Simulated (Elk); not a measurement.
An input for Elk 11.2.3 (patched build) (MgTe (F-43m)):

```
tasks
  185
  186
  187

xctype
  20

rgkmax
  8.5

gmaxvr
  18.0

lmaxapw
  10

lmaxo
  8

nxlo
  2

lorbcnd
  .true.

autolinengy
  .true.

tshift
  .false.

ngridk
  4 4 4

vkloff
  0.05 0.15 0.25

nempty
  10

swidth
  0.00551

scissor
  0.04099

gmaxrf
  2.5

wplot
  250 100 0
  0.0 0.4605

optcomp
  1 1
  2 2
  3 3

nvbse
  3

ncbse
  3

sppath
  './'

avec
  0.0000000000 6.1075926123 6.1075926123
  6.1075926123 0.0000000000 6.1075926123
  6.1075926123 6.1075926123 0.0000000000

atoms
  2
  'Mg.in'
  1
  0.0000000000 0.0000000000 0.0000000000
  'Te.in'
  1
  0.7500000000 0.7500000000 0.7500000000
```

```sh
OMP_NUM_THREADS=4 elk > log
```

Question: How long will it take on 4 threads of Arm Neoverse V1, shared host, and how much memory?

It took 51 s; on shared hardware allow 26 s to 1.7 min. Peak host memory was 0.18 GiB.

The matrix is small, so building the kernel's matrix elements and any screening outweighs its diagonalisation.

[Paths, hosts, dates, memory and timing lines, banners, echoed tables and standing remarks are left out of the program output.]

[Logs are printed without paths, hosts, clocks, repeated set-up lines and the standing remarks that a program may print on its own settings, such as how far it seeks lower states.]

[Runs of the session that timed out or met a known fault of the program may be left out.]

[Hosts, paths, dates, database ids (printed as entryN), source tags and the programs' standing remarks are cut or masked in the printed files.]
